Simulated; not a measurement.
# The (100) face of fcc Ir (8-atom slab): surface electronic structure, part 3 of 3

Aim: the bands that angle-resolved photoemission would see on the (100) face of fcc Ir (8-atom slab), and the vacuum level. Spin–orbit coupling is left out of the bands unless a step names it.

DFT, PBEsol, plane-wave PAW, default files, scalar-relativistic.

So far, work function, upper face (eV): step 2 (relaxing the atoms) 5.67.

## Step 3: Bands by layer (continued)

From the Fermi level. The planar mean, electrostatic potential by z:

```csv
z (Å),"planar mean, electrostatic potential (eV)"
0.0,5.68
0.5,5.68
1.0,5.68
1.5,5.68
2.0,5.68
2.5,5.68
3.0,5.68
3.5,5.66
4.0,5.62
4.5,5.44
5.0,4.71
5.5,1.76
6.0,-9.58
6.5,-20.1
7.0,-15.4
7.5,-6.65
8.0,-16.3
8.5,-20.8
9.0,-10.9
9.5,-5.91
10.0,-17.4
10.5,-19.9
11.0,-9.15
11.5,-7.54
12.0,-19.0
12.5,-18.9
13.0,-7.41
13.5,-9.34
14.0,-20.1
14.5,-17.3
15.0,-6.00
15.5,-11.5
16.0,-20.8
16.5,-15.4
17.0,-4.92
17.5,-13.3
18.0,-21.1
18.5,-14.2
19.0,-7.18
19.5,-17.4
20.0,-19.2
20.5,-6.83
21.0,2.69
21.5,4.92
22.0,5.49
22.5,5.63
23.0,5.67
23.5,5.68
24.0,5.68
24.5,5.68
25.0,5.68
25.5,5.68
26.0,5.68
```

Shapes are the site's partial DOS without matrix elements, which overweights lines from ligand s bands. The intensity, Ir L-beta5 by emission energy less the core level's binding energy, zero at the Fermi level; read off at these points:

```csv
emission energy less the core level's binding energy (eV),"intensity, Ir L-beta5 (% of the unpolarised maximum)"
-12.5,14.6
-12.0,16.6
-11.5,18.9
-11.0,21.6
-10.5,25.0
-10.0,29.1
-9.5,34.0
-9.0,39.8
-8.5,46.5
-8.0,54.0
-7.5,61.8
-7.0,69.6
-6.5,76.9
-6.0,83.5
-5.5,89.1
-5.0,93.7
-4.5,97.1
-4.0,99.3
-3.5,100.0
-3.0,99.1
-2.5,96.6
-2.0,92.7
-1.5,87.3
-1.0,80.4
-0.5,72.5
0.0,63.8
0.5,55.1
1.0,46.9
```

Sums over each group's atoms; left-over states aren't shared out by site. Site centres, by row:

```csv
group,element,shell,occupied states,centre of occupied part (eV),centre up to the window's top (eV)
layer 1,Ir,6s,0.9886,-4.777,-4.498
layer 1,Ir,5d,7.846,-2.997,-2.768
layer 2,Ir,6s,0.927,-6.793,-6.626
layer 2,Ir,5d,7.779,-4.105,-3.831
layer 3,Ir,6s,0.9481,-6.581,-6.488
layer 3,Ir,5d,7.818,-3.91,-3.67
middle,Ir,6s,1.892,-6.612,-6.505
middle,Ir,5d,15.62,-3.96,-3.685
other layers,Ir,6s,2.864,-6.027,-5.828
other layers,Ir,5d,23.44,-3.67,-3.419
```

Recipe: projected DOS times atomic cross section and asymmetry factor (unpolarised light, 90° from the beam), occupied states only, Fermi edge at 300 K, a Lorentzian width of 0.2 eV growing by 0.03 eV per eV of binding energy, and a resolution of 0.6 eV. Each atom is damped by exp[−depth/(λ cos θ)], θ = 0° from the normal, λ from the universal curve. Curves are cut 10 eV under the photon energy, above any shell that the free atom's threshold puts out of reach, or at the lower edge of the window: 11.2 eV at 21.2 eV, 12.8 eV at 60 eV, 12.8 eV at 400 eV, 12.8 eV at 1486.7 eV and 12.8 eV at 5950 eV. A star in tables and legends marks shells that hold the states left over by the projection (2.1 % of the filled ones), a stand-in for orbitals that the files don't project on. Matrix elements of the solid and inelastic losses aren't modelled, nor non-dipole terms, which matter above 3 keV.

How the area divides among the shells (%):

```csv
shell,21.2 eV,60 eV,400 eV,1486.7 eV,5950 eV
Ir 6s,0.2,0.2,3.5,1.8,4.5
Ir 5d,99.5,99.8,96.2,98.0,95.2
```

Cross sections used, in Mb an electron:

```csv
shell,21.2 eV,60 eV,400 eV,1486.7 eV,5950 eV
Ir 6s,0.068,0.013,0.0021,2.9e-4,2.7e-5
Ir 5d,4.0,0.98,0.0092,0.0021,7.8e-5
```

Regions along c: top from 17.0 to 23.8 Å, middle from 10.4 to 16.0 Å.

States with weight above 0.08 nearest the zero at (½,0) of the zone, within the window kept, -8.0 to 0.8 eV (levels that the program groups as degenerate share a row):

```csv
E (eV),"weight, total","weight, top","weight, middle"
-6.19,2.00,0.61,0.70
-5.92,2.00,0.74,0.30
-5.16,2.00,0.46,0.87
-3.87,2.00,0.45,0.70
-2.41,2.00,0.55,0.68
-1.44,2.00,0.28,1.02
-0.85,2.00,0.59,0.65
-0.55,2.00,0.61,0.57
0.29,2.00,0.73,0.35
0.77,2.00,0.52,0.69
```

States with weight above 0.08 nearest the zero at Γ of the zone, within the window kept, -8.0 to 0.8 eV (levels that the program groups as degenerate share a row):

```csv
E (eV),"weight, total","weight, top","weight, middle"
-1.20,1.00,0.26,0.35
-1.14,1.00,0.16,0.50
-1.03,2.00,0.39,0.77
-1.00,1.00,0.34,0.14
-0.74,1.00,0.28,0.43
-0.39,1.00,0.24,0.46
-0.28,1.00,0.16,0.45
0.03,2.00,0.57,0.77
0.23,1.00,0.11,0.39
0.65,1.00,0.14,0.60
```

States with weight above 0.08 nearest the zero at (0,½) of the zone, within the window kept, -8.0 to 0.8 eV (levels that the program groups as degenerate share a row):

```csv
E (eV),"weight, total","weight, top","weight, middle"
-3.64,2.00,0.62,0.35
-3.56,2.00,0.84,0.22
-3.14,2.00,0.66,0.47
-3.13,2.00,0.55,0.85
-2.35,2.00,0.48,0.67
-2.00,2.00,0.45,0.91
-0.93,2.00,0.28,0.94
-0.46,2.00,0.66,0.43
-0.06,2.00,0.53,0.81
0.61,2.00,0.74,0.33
```

States with weight above 0.08 nearest the zero at (½,½) of the zone, within the window kept, -8.0 to 0.8 eV (levels that the program groups as degenerate share a row):

```csv
E (eV),"weight, total","weight, top","weight, middle"
-3.64,2.00,0.62,0.35
-3.56,2.00,0.84,0.22
-3.14,2.00,0.66,0.47
-3.13,2.00,0.55,0.85
-2.35,2.00,0.48,0.67
-2.00,2.00,0.45,0.91
-0.93,2.00,0.28,0.94
-0.46,2.00,0.66,0.43
-0.06,2.00,0.53,0.81
0.61,2.00,0.74,0.33
```

The largest force component on a free atom is 0.033 eV/Å, a little over the usual target of 0.03 eV/Å. At the Fermi level the DOS is 8.09 states/eV a cell, and on the broadened curves Ir 5d holds 93 % of the total there.

## Step 4: What came out

```json
{
  "work function": "5.68 eV",
  "Ir 5d centre of the filled part above −10 eV, from the plotted curve, middle": "-3.99 eV",
  "Ir 5d centre of the filled part above −10 eV, from the plotted curve, layer 1": "-3.03 eV",
  "Ir 5d centre of the filled part above −10 eV, from the plotted curve, layer 3": "-3.94 eV"
}
```

**Reading.** The Fermi level of the (100) face of fcc Ir (8-atom slab) lies 5.68 eV below the vacuum. Only the strongest levels a point were stored, too few to count surface states. At 21.2 eV the valence spectrum has its highest listed peaks within 10.8 eV at 1.2 eV (Ir 5d), 3.5 eV (Ir 5d) and 6.3 eV (Ir 5d). At 1486.7 eV the valence spectrum has its highest listed peaks within 12.4 eV at 3.6 eV (Ir 5d) and 6.3 eV (Ir 5d). The shell named is the one with most of the intensity, cross sections included, not always the one with most states there. Small or evenly spaced maxima in the DOS and spectra can be ripples of the k-mesh or the slab's few quantum-well levels. Spin–orbit coupling is left out, which matters for the heavy atoms here. The slab's own atoms span 13.2 Å, so bulk bands appear as a few quantum-well levels, and states of the two faces can mix.

Wall times of the underlying runs (PBEsol, Ir, 8 atoms, cutoff 420 eV), all on 4 threads of Arm Neoverse V1, shared host:

| run | k-mesh | wall time |
| --- | --- | --- |
| relaxation of atoms | 16×16×1 | 48 s |
| SCF, states at listed k-points, fields at the nuclei and DOS | 20×20×1 | 29 s |

[Logs are printed without paths, hosts, clocks, repeated set-up lines and the standing remarks that a program may print on its own settings, such as how far it seeks lower states.]

[Hosts, paths, dates, database ids (printed as entryN), source tags and the programs' standing remarks are cut or masked in the printed files.]

[Maps of the electrostatic potential energy from the program leave out the sawtooth potential of an applied field or a dipole correction, so their vacuum need not be flat; work functions include it.]
